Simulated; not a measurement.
# Angle-resolved view of monolayer T-PtSe2, part 3 of 3

Wanted: the bands by layer, the work function or ionisation potential, and valence spectra of monolayer T-PtSe2.

From the literature, measured:
- Work function, average local work function of 1H domains: 4.82 eV (STM I(z) spectroscopy; 1H domains in patterned 1H/1T monolayer on Pt(111); Local work function from STM I(z) spectra, averaged over small 1H domains in a patterned, Se-deficient 1H/1T film on Pt(111); free-standing 1H unstable.). “Intrinsically patterned two-dimensional materials for selective adsorption of molecules and nanoclusters”, 2020, arxiv:2004.02433.
- Band energy, valence band maximum of the first layer, energy below the Fermi level: 1.47 eV (scanning tunnelling spectroscopy; MBE-grown first layer on HOPG; 77 K; Relative to the Fermi level, which depends on substrate and doping; not an intrinsic band energy). “Precise Layer-Dependent Electronic Structure of MBE-Grown PtSe2”, 2021, arxiv:2105.03334.
- Band energy, conduction band minimum above the Fermi level, 1 ML: 0.24 eV (scanning tunnelling spectroscopy; MBE-grown monolayer islands on bilayer graphene; relative to Fermi level, set by substrate work function and charge transfer from graphene; average over islands). “Atomic-layer controlled THz Spintronic emission from Epitaxially grown Two dimensional PtSe2/ferromagnet heterostructures”, 2023, arxiv:2305.06895.

DFT, PBEsol, plane-wave PAW, default files, scalar-relativistic (the session's first sound run).

So far, gap on the k-mesh (eV): step 3 (relaxing the atoms) 1.68.

**4. Layer-resolved bands, DOS and potential (continued)**

This run's widths, added to any smearing of the DOS itself: Gaussian 0.15 eV, Lorentzian 0.2 eV plus 0.03 an eV of depth. Table of intensity by binding energy, zero at the valence-band maximum; values in % of the maximum within 13 eV:

| binding energy (eV) | 21.2 eV | 150 eV | 400 eV | 1486.7 eV | 5950 eV |
| --- | --- | --- | --- | --- | --- |
| -1 | 2.85 | 1.84 | 2.55 | 1.83 | 1.62 |
| 0 | 65.3 | 33.9 | 56.2 | 29.8 | 22.5 |
| 1 | 69.0 | 43.2 | 59.8 | 44.2 | 38.5 |
| 2 | 59.1 | 48.3 | 53.4 | 55.7 | 54.3 |
| 3 | 46.5 | 41.2 | 40.4 | 51.4 | 50.7 |
| 4 | 61.7 | 48.1 | 55.2 | 54.6 | 52.3 |
| 5 | 98.6 | 76.3 | 86.9 | 87.8 | 83.7 |
| 6 | 26.0 | 18.7 | 24.6 | 19.0 | 18.4 |
| 7 | 3.34 | 2.90 | 3.47 | 2.91 | 2.93 |
| 8 | 1.39 | 1.68 | 1.89 | 1.49 | 1.63 |
| 9 | 0.811 | 1.65 | 1.76 | 1.21 | 1.49 |
| 10 | 0.540 | 2.40 | 2.49 | 1.48 | 2.05 |
| 11 | 0.389 | 5.77 | 5.84 | 3.13 | 4.73 |
| 12 | - | 45.8 | 45.9 | 23.6 | 37.0 |
| 13 | - | 51.4 | 52.0 | 26.3 | 41.6 |
| 14 | - | 17.6 | 18.1 | 8.92 | 14.6 |
| 15 | - | 3.40 | 3.49 | 1.80 | 2.82 |

Maxima picked by a test of local sharpness, so broad peaks and shoulders can be missing; peaks within 0.45 eV of a curve's cut are left out. Valence peaks, by row:

| photon energy (eV) | binding energy (eV) | height (% of the maximum within 13 eV) | main shell | its share (%) |
| --- | --- | --- | --- | --- |
| 21.2 | 4.943 | 100 | Se 4p | 56.01 |
| 21.2 | 3.643 | 91.58 | Se 4p | 54.38 |
| 21.2 | 2.293 | 87.67 | Pt 5d | 63.76 |
| 21.2 | 1.293 | 75.53 | Se 4p | 74.38 |
| 21.2 | 0.1934 | 92.06 | Se 4p | 87.85 |
| 150 | 12.44 | 100 | Se 4s | 94.48 |
| 150 | 4.943 | 77.57 | Pt 5d | 61.6 |
| 150 | 3.643 | 73.65 | Pt 5d | 61.59 |
| 150 | 2.293 | 79.97 | Pt 5d | 76.18 |
| 150 | 1.293 | 48.27 | Se 4p | 52.54 |
| 150 | 0.1934 | 49.04 | Se 4p | 74.45 |
| 400 | 12.44 | 100 | Se 4s | 95.1 |
| 400 | 4.943 | 88.32 | Se 4p | 54.71 |
| 400 | 3.643 | 82.43 | Se 4p | 52.12 |
| 400 | 2.293 | 77.43 | Pt 5d | 58.11 |
| 400 | 1.293 | 66.01 | Se 4p | 73.42 |
| 400 | 0.1934 | 79.2 | Se 4p | 88.09 |
| 1487 | 12.44 | 51.59 | Se 4s | 85.71 |
| 1487 | 4.943 | 89.06 | Pt 5d | 76.46 |
| 1487 | 3.643 | 84.1 | Pt 5d | 76.87 |
| 1487 | 2.293 | 100 | Pt 5d | 86.82 |
| 1487 | 1.293 | 49.53 | Pt 5d | 60.11 |
| 1487 | 0.6934 | 43.06 | Pt 5d | 56.7 |
| 1487 | 0.2434 | 44.71 | Se 4p | 58.53 |
| 5950 | 12.44 | 80.76 | Se 4s | 90.5 |
| 5950 | 4.943 | 84.95 | Pt 5d | 81.6 |
| 5950 | 3.643 | 80.98 | Pt 5d | 81.26 |
| 5950 | 2.293 | 100 | Pt 5d | 88.38 |
| 5950 | 1.293 | 43.68 | Pt 5d | 69.38 |
| 5950 | 0.2934 | 35.25 | Pt 5d | 54.85 |

From the valence-band maximum. The planar mean, electrostatic potential by z:

| z (Å) | planar mean, electrostatic potential (eV) |
| --- | --- |
| 0.0 | 5.73 |
| 0.5 | 5.73 |
| 1.0 | 5.73 |
| 1.5 | 5.73 |
| 2.0 | 5.73 |
| 2.5 | 5.73 |
| 3.0 | 5.72 |
| 3.5 | 5.72 |
| 4.0 | 5.72 |
| 4.5 | 5.72 |
| 5.0 | 5.69 |
| 5.5 | 5.59 |
| 6.0 | 5.18 |
| 6.5 | 3.23 |
| 7.0 | -1.32 |
| 7.5 | -3.05 |
| 8.0 | -6.55 |
| 8.5 | -11.5 |
| 9.0 | -11.6 |
| 9.5 | -6.93 |
| 10.0 | -3.15 |
| 10.5 | -1.48 |
| 11.0 | 2.99 |
| 11.5 | 5.12 |
| 12.0 | 5.58 |
| 12.5 | 5.69 |
| 13.0 | 5.72 |
| 13.5 | 5.72 |
| 14.0 | 5.72 |
| 14.5 | 5.72 |
| 15.0 | 5.73 |
| 15.5 | 5.73 |
| 16.0 | 5.73 |
| 16.5 | 5.73 |
| 17.0 | 5.73 |

Shapes are the site's partial DOS without matrix elements, which overweights lines from ligand s bands. The intensity by emission energy less the core level's binding energy, zero at the valence-band maximum; read off at these points; values in % of the unpolarised maximum:

| emission energy less the core level's binding energy (eV) | Se K-beta valence | Se K-beta valence, E along x | Se K-beta valence, E along y | Se K-beta valence, E along z | Se L3-N1 | Pt L-beta5 |
| --- | --- | --- | --- | --- | --- | --- |
| -15.0 | 2.99 | 2.78 | 2.78 | 3.41 | 14.6 | 8.67 |
| -14.0 | 4.04 | 3.66 | 3.66 | 4.79 | 39.4 | 10.7 |
| -13.0 | 5.00 | 4.60 | 4.60 | 5.80 | 86.9 | 13.0 |
| -12.0 | 5.44 | 5.23 | 5.23 | 5.85 | 79.2 | 15.2 |
| -11.0 | 6.10 | 6.16 | 6.16 | 5.97 | 25.0 | 17.7 |
| -10.0 | 7.75 | 8.08 | 8.08 | 7.07 | 9.75 | 21.4 |
| -9.0 | 10.9 | 11.7 | 11.7 | 9.45 | 5.25 | 27.3 |
| -8.0 | 17.2 | 18.8 | 18.8 | 14.0 | 3.51 | 36.7 |
| -7.0 | 30.8 | 34.4 | 34.4 | 23.6 | 3.11 | 50.6 |
| -6.0 | 56.8 | 63.5 | 63.5 | 43.4 | 4.57 | 68.6 |
| -5.0 | 82.6 | 88.7 | 88.7 | 70.6 | 7.39 | 86.3 |
| -4.6 | 87.2 | 91.4 | 91.4 | 78.8 | 7.94 | 91.9 |
| -4.0 | 88.1 | 89.5 | 89.5 | 85.2 | 7.79 | 97.7 |
| -3.0 | 83.4 | 83.4 | 83.4 | 83.4 | 6.08 | 99.4 |
| -2.0 | 89.9 | 85.4 | 85.4 | 98.9 | 5.43 | 91.2 |
| -1.0 | 100.0 | 87.1 | 87.1 | 126 | 3.23 | 75.6 |
| -0.8 | 99.4 | 85.7 | 85.7 | 127 | 2.78 | 72.1 |
| 0.0 | 81.6 | 69.1 | 69.1 | 107 | 1.48 | 57.8 |
| 1.0 | 43.7 | 37.3 | 37.3 | 56.4 | 0.784 | 42.0 |

Sums over each group's atoms; left-over states aren't shared out by site. Site centres, by row:

| group | element | shell | occupied states | centre of occupied part (eV) | centre up to the window's top (eV) |
| --- | --- | --- | --- | --- | --- |
| layer 1 | Se | 4s | 1.883 | -11.74 | -10.99 |
| layer 1 | Se | 4p | 4.252 | -2.783 | -1.252 |
| layer 2 | Pt | 6s | 0.779 | -7.439 | -0.3858 |
| layer 2 | Pt | 5d | 8.701 | -3.552 | -2.841 |
| layer 3 | Se | 4s | 1.883 | -11.74 | -10.99 |
| layer 3 | Se | 4p | 4.252 | -2.783 | -1.252 |

Shapes are the site's partial DOS without matrix elements, which overweights lines from ligand s bands. Emission peaks, by row:

| line | energy (eV) | height (%) |
| --- | --- | --- |
| Se K-beta valence | -4.243 | 88.42 |
| Se K-beta valence | -0.9934 | 100 |
| Se K-beta valence, E along x | -4.543 | 91.47 |
| Se K-beta valence, E along x | -1.293 | 87.82 |
| Se K-beta valence, E along y | -4.543 | 91.47 |
| Se K-beta valence, E along y | -1.293 | 87.82 |
| Se K-beta valence, E along z | -3.793 | 85.68 |
| Se K-beta valence, E along z | -0.7934 | 126.8 |
| Se L3-N1 | -12.54 | 100 |
| Pt L-beta5 | -3.343 | 100 |

Recipe: projected DOS times atomic cross section and asymmetry factor (linear light, 0° from the polarisation), occupied states only, Fermi edge at 300 K, a Lorentzian width of 0.2 eV growing by 0.03 eV per eV of binding energy, and a resolution of 0.15 eV. Each atom is damped by exp[−depth/(λ cos θ)], θ = 45° from the normal, λ from the universal curve. Curves are cut 10 eV under the photon energy, above any shell that the free atom's threshold puts out of reach, or at the lower edge of the window: 11.2 eV at 21.2 eV, 16 eV at 150 eV, 16 eV at 400 eV, 16 eV at 1486.7 eV and 16 eV at 5950 eV. A star in tables and legends marks shells that hold the states left over by the projection (0.9 % of the filled ones), a stand-in for orbitals that the files don't project on. Matrix elements of the solid and inelastic losses aren't modelled, nor non-dipole terms, which matter above 3 keV.

Share of each shell in the spectrum's area (%), by photon energy:

| shell | 21.2 eV | 150 eV | 400 eV | 1486.7 eV | 5950 eV |
| --- | --- | --- | --- | --- | --- |
| Se 4s | 0.0 | 33.1 | 29.1 | 16.8 | 26.3 |
| Se 4p | 62.0 | 26.4 | 44.1 | 21.1 | 12.3 |
| Pt 6s | 0.1 | 0.8 | 1.0 | 0.8 | 2.0 |
| Pt 5d | 37.8 | 39.7 | 25.6 | 61.3 | 59.2 |

Cross sections used, in Mb an electron:

| shell | 21.2 eV | 150 eV | 400 eV | 1486.7 eV | 5950 eV |
| --- | --- | --- | --- | --- | --- |
| Se 4s | - | 0.040 | 0.0099 | 0.0011 | 6.6e-5 |
| Se 4p | 2.0 | 0.021 | 0.0076 | 6.9e-4 | 1.9e-5 |
| Pt 6s | 0.067 | 0.0059 | 0.0018 | 2.6e-4 | 2.4e-5 |
| Pt 5d | 3.6 | 0.023 | 0.0093 | 0.0022 | 8.3e-5 |

Regions along c: top from 10.5 to 14.0 Å, middle from 8.2 to 9.4 Å.

States with weight above 0.08 nearest the zero at K of the zone, within the window kept, -6.3 to 5.1 eV (levels that the program groups as degenerate share a row):

| E (eV) | weight, total | weight, top | weight, middle |
| --- | --- | --- | --- |
| -5.43 | 1.00 | 0.04 | 0.26 |
| -5.03 | 2.00 | 0.07 | 0.77 |
| -3.50 | 2.00 | 0.19 | 1.24 |
| -2.62 | 1.00 | 0.01 | 0.63 |
| -2.26 | 1.00 | 0.10 | 0.07 |
| -1.00 | 2.00 | 0.17 | 1.13 |
| 1.85 | 2.00 | 0.24 | 0.74 |

States with weight above 0.08 nearest the zero at Γ of the zone, within the window kept, -6.3 to 5.1 eV (levels that the program groups as degenerate share a row):

| E (eV) | weight, total | weight, top | weight, middle |
| --- | --- | --- | --- |
| -5.30 | 2.00 | 0.02 | 1.25 |
| -5.15 | 1.00 | 0.14 | 0.46 |
| -2.94 | 2.00 | 0.01 | 1.39 |
| -1.18 | 1.00 | 0.11 | 0.28 |
| -0.58 | 1.00 | 0.23 | 0.25 |
| -0.05 | 2.00 | 0.14 | 0.21 |
| 3.07 | 2.00 | 0.17 | 0.64 |
| 4.62 | 1.00 | 0.30 | 0.11 |

States with weight above 0.08 nearest the zero at M of the zone, within the window kept, -6.3 to 5.1 eV (levels that the program groups as degenerate share a row):

| E (eV) | weight, total | weight, top | weight, middle |
| --- | --- | --- | --- |
| -4.00 | 1.00 | 0.08 | 0.49 |
| -3.86 | 1.00 | 0.11 | 0.19 |
| -2.40 | 1.00 | 0.00 | 0.86 |
| -2.35 | 1.00 | 0.02 | 0.64 |
| -2.00 | 1.00 | 0.06 | 0.59 |
| -1.97 | 1.00 | 0.05 | 0.21 |
| -1.39 | 1.00 | 0.20 | 0.22 |
| 2.46 | 1.00 | 0.12 | 0.45 |
| 2.82 | 1.00 | 0.09 | 0.28 |
| 4.75 | 1.00 | 0.18 | 0.26 |

The largest force component on a free atom is 0.054 eV/Å, a little over the usual target of 0.03 eV/Å.

**5. With spin–orbit coupling**

This step: DFT, PBEsol, plane-wave PAW, default files, with spin-orbit coupling.

Spin–orbit coupling splits and shifts levels of heavy atoms, so the bands are solved again with spinors.

The input, input.yaml:

```yaml
crystal:
  lattice:
    - [3.7240000002, 0.0, 0.0]
    - [-1.8620000001, 3.2250786038, 0.0]
    - [0.0, 0.0, 17.531]
  atoms:
    - { symbol: Se, position: [0.3333333333, 0.6666666667, 0.5728583409] }
    - { symbol: Pt, position: [0.0, 0.0, 0.5] }
    - { symbol: Se, position: [0.6666666667, 0.3333333333, 0.4271416591] }
kpoints:
  mp_grid: { grid: [12, 12, 1] }
  band_path:
    path:
      - [0.3333333333333, 0.3333333333333, 0.0]
      - [0.0, 0.0, 0.0]
      - [0.5, 0.0, 0.0]
      - [0.3333333333333, 0.3333333333333, 0.0]
    npoints: 20
scf:
  occupations: { method: fermi_dirac, width: 0.02 }
  n_extra_bands: 16
hamiltonian:
  xc: pbesol
  pseudopotentials: { kind: paw_fr }
output:
  forces: true
  write_potential: true
  volumetric_format: []
  fatbands: true
magnetization:
  noncollinear: true
  spin_orbit: true
```

The run is started by

```console
$ dft run input.yaml --threads 4 --pin off --max-ram 10240MiB --backend cpu --events-out ev --progress --plain --runs-dir out
```

Numbers of over 12 decimals in the logs are rounded to 6 here.

What it wrote:

```text
[...]
non-collinear run that drives no moment, with spin-orbit: no starting moment large enough to seed its density (crystal.atoms[].spin), no starting occupations that ask for one, no magnetisation constraint and no magnetic field, so the semilocal B_xc is pinned to zero
Crystal: 3 atoms, lattice volume = 210.551 Å³
Basis set: ecut = 420 eV, 4127 PW (Γ), exchange–correlation on 50×50×240 points (8 copies of the dense FFT grid, shifted against one another)
Bands: 66, of which v1, the nominal top of the filled ones, is band 50 counted from 1 (49 counted from 0)
Symmetry: 12 space group operations + 12 with time reversal
[...]
k-points: 19 of 144
Projection manifold: j_resolved (fully-relativistic pseudo-atomic orbitals)
[...]
SCF iter   1: F=—  HF=-23268.497869 eV  |F-HF|=—  |Δ(HF+E_count)|=         —  Δρ=4.58e-2  dr2=4.64e0  dr2_m=0.00e0 (ungated)  ethr=3.10e-3  |M|=0.00e0 ∫|m|=0.00e0 μB  |m|>n=0.0e0 m-floor=0.0e0 τ_xc=0.0e0  β_m=0.30  ⟨swp⟩=10.5  Hψ=3453  notcnv=0  defer=44
[...]
spin=Noncollinear: Resta preconditioning applied to the charge; magnetization (m_x, m_y, m_z) channels mix plain (no charge-response kernel on spin).
SCF iter   2: F=—  HF=-23267.666074 eV  |F-HF|=—  |Δ(HF+E_count)|=   8.32e-1  Δρ=1.74e-2  dr2=3.00e-1  dr2_m=0.00e0 (ungated)  ethr=3.10e-3  |M|=0.00e0 ∫|m|=0.00e0 μB  |m|>n=0.0e0 m-floor=0.0e0 τ_xc=0.0e0  β_m=0.31  ⟨swp⟩=2.8  Hψ=953  notcnv=0  defer=228
[...]
SCF iter   8: F=-23267.592452 eV  HF=-23267.592452 eV  |F-HF|=4.88e-8  |Δ(HF+E_count)|=   1.31e-6  Δρ=6.63e-6  dr2=6.71e-8  dr2_m=0.00e0 (ungated)  ethr=2.00e-10  |M|=0.00e0 ∫|m|=0.00e0 μB  |m|>n=0.0e0 m-floor=0.0e0 τ_xc=0.0e0  ⟨swp⟩=21.3  Hψ=5788  notcnv=0
SCF 1 converged in 8 iterations: F = -23267.592452 eV  dr2 = 6.71e-8
[...]
SCF converged after 8 iterations
Magnetization: |M| = 0.0000 μB,  M = (+0.0000, +0.0000, +0.0000) μB
Absolute magnetization: 0.0000 μB (∫|m|)
  site 0: m = (+0.0000, +0.0000, +0.0000) μB, |m| = 0.0000 μB  (R = 1.03 Å)
  site 1: m = (+0.0000, +0.0000, +0.0000) μB, |m| = 0.0000 μB  (R = 1.03 Å)
  site 2: m = (+0.0000, +0.0000, +0.0000) μB, |m| = 0.0000 μB  (R = 1.03 Å)
Free energy (F): -23267.592452 eV
[...]
Internal energy: -23267.592452 eV  (E = F + TS)
E sigma→0 (E₀):  -23267.592452 eV
Fermi energy:    0.199125 eV
[...]
--- Forces (eV/Å), atoms counted from 1 ---
  atom   1  Se     0.00000000     0.00000000     0.07179881
  atom   2  Pt     0.00000000     0.00000000     0.00000000
  atom   3  Se    -0.00000000    -0.00000000    -0.07179881
  max |Σ_I F_I| component: 1.39e-17 eV/Å
--- Band table (eV; the first three rows and the last of 19) ---
  k-point 0: bands = [... 46 lower, -0.7872, -0.7872, -0.4255, -0.4255, 2.4403, 2.4403, 2.5168, 2.5168, ... 12 higher]
  k-point 1: bands = [... 46 lower, -0.7538, -0.7538, -0.4491, -0.4491, 1.9464, 1.9464, 2.3607, 2.3607, ... 12 higher]
  k-point 2: bands = [... 46 lower, -0.6631, -0.6631, -0.5381, -0.5381, 1.1001, 1.1001, 2.1421, 2.1421, ... 12 higher]
  k-point 18: bands = [... 46 lower, -1.6254, -1.6254, -1.4860, -1.4860, 1.2707, 1.2707, 1.2755, 1.2755, ... 12 higher]
```

Run time: 61 s. Hardware: 4 threads of Intel Xeon at 2.70GHz, shared host; peak memory 1.5 GiB; 3.9 min of CPU time.

This step gave:

```yaml
free_energy: -23267.5925 eV
fermi_energy: 0.1991 eV
gap_on_the_k_mesh: 1.263 eV
gap_on_the_path: 1.240 eV
least_direct_gap_on_the_path: 1.387 eV
valence_top_on_path: 0 eV
ionisation_potential_upper_face: 5.586 eV
upper_vacuum_level_less_the_lowest_empty_level_kohn_sham_affinity: 4.346 eV
ionisation_potential_lower_face: 5.586 eV
```

Electronic bands along the path, in eV, zero at the valence-band maximum; v1 is the highest filled band, c1 the lowest empty one:

| point | v4 | v3 | v2 | v1 | c1 | c2 | c3 | c4 |
| --- | --- | --- | --- | --- | --- | --- | --- | --- |
| K | -1.20 | -1.20 | -1.06 | -1.06 | 1.70 | 1.70 | 1.70 | 1.70 |
| halfway | -0.84 | -0.84 | -0.10 | -0.10 | 1.65 | 1.65 | 1.73 | 1.73 |
| Γ | -0.36 | -0.36 | 0.00 | 0.00 | 2.87 | 2.87 | 2.94 | 2.94 |
| halfway | -0.54 | -0.54 | -0.20 | -0.20 | 1.26 | 1.26 | 2.48 | 2.48 |
| M | -1.89 | -1.89 | -1.49 | -1.49 | 2.32 | 2.32 | 2.66 | 2.66 |
| halfway | -1.40 | -1.40 | -1.09 | -1.09 | 1.85 | 1.85 | 2.15 | 2.15 |
| K | -1.20 | -1.20 | -1.06 | -1.06 | 1.70 | 1.70 | 1.70 | 1.70 |

The two runs compared:

| quantity | this run | base run | difference |
| --- | --- | --- | --- |
| ionisation potential, upper face (eV) | 5.586 | 5.7251 | -0.139 |
| upper vacuum level less the lowest empty level (Kohn–Sham affinity) (eV) | 4.346 | 4.3621 | -0.0161 |
| gap on the path (eV) | 1.2399 | 1.363 | -0.123 |
| gap on the k-mesh (eV) | 1.2628 | 1.4024 | -0.140 |

The two runs differ clearly in the gap on the k-mesh: 1.26 eV against 1.40 eV.

**6. Outcome**

```json
{
  "ionisation potential": "5.73 eV",
  "electron affinity (Kohn–Sham)": "4.36 eV"
}
```

What this shows: The valence top of monolayer T-PtSe2 lies 5.73 eV below the vacuum and the lowest empty level 4.36 eV without spin–orbit coupling (5.59 and 4.35 eV with it). The gap on the path is indirect, from a point between K and Γ to a point between Γ and M; with spin–orbit coupling it is indirect, from Γ to a point between Γ and M, 1.24 eV. At 21.2 eV the valence spectrum has its highest listed peaks within 10.8 eV at 0.2 eV (Se 4p), 1.3 eV (Se 4p), 2.3 eV (Pt 5d), 3.6 eV (Se 4p) and 4.9 eV (Se 4p). At 1486.7 eV the valence spectrum has its highest listed peaks within 13 eV at 1.3 eV (Pt 5d), 2.3 eV (Pt 5d), 3.6 eV (Pt 5d), 4.9 eV (Pt 5d) and 12.4 eV (Se 4s). The shell named is the one with most of the intensity, cross sections included, not always the one with most states there. In the main run, from 1486.7 eV towards hard X-rays the Se 4s share grows by 10 points, as its cross section falls more slowly with photon energy than those of the shells it gains on. With spin-orbit coupling on, the ionisation potential moves from 5.73 to 5.59 eV. No difference from the measured values is worked out, since they weren't matched one to one with these outputs. The in-plane lattice is the parent's, not this functional's own, and band edges are sensitive to such strain. Where the k-mesh misses a band edge that the path finds, ionisation potential and affinity are moved to the path's edges (steps: bands and soc). The affinity uses the Kohn–Sham gap, which is too small, so the true affinity is lower and the true ionisation potential usually higher.

[Logs are printed without paths, hosts, clocks, repeated set-up lines and the standing remarks that a program may print on its own settings, such as how far it seeks lower states.]

[Hosts, paths, dates, database ids (printed as entryN), source tags and the programs' standing remarks are cut or masked in the printed files.]

[Maps of the electrostatic potential energy from the program leave out the sawtooth potential of an applied field or a dipole correction, so their vacuum need not be flat; work functions include it.]
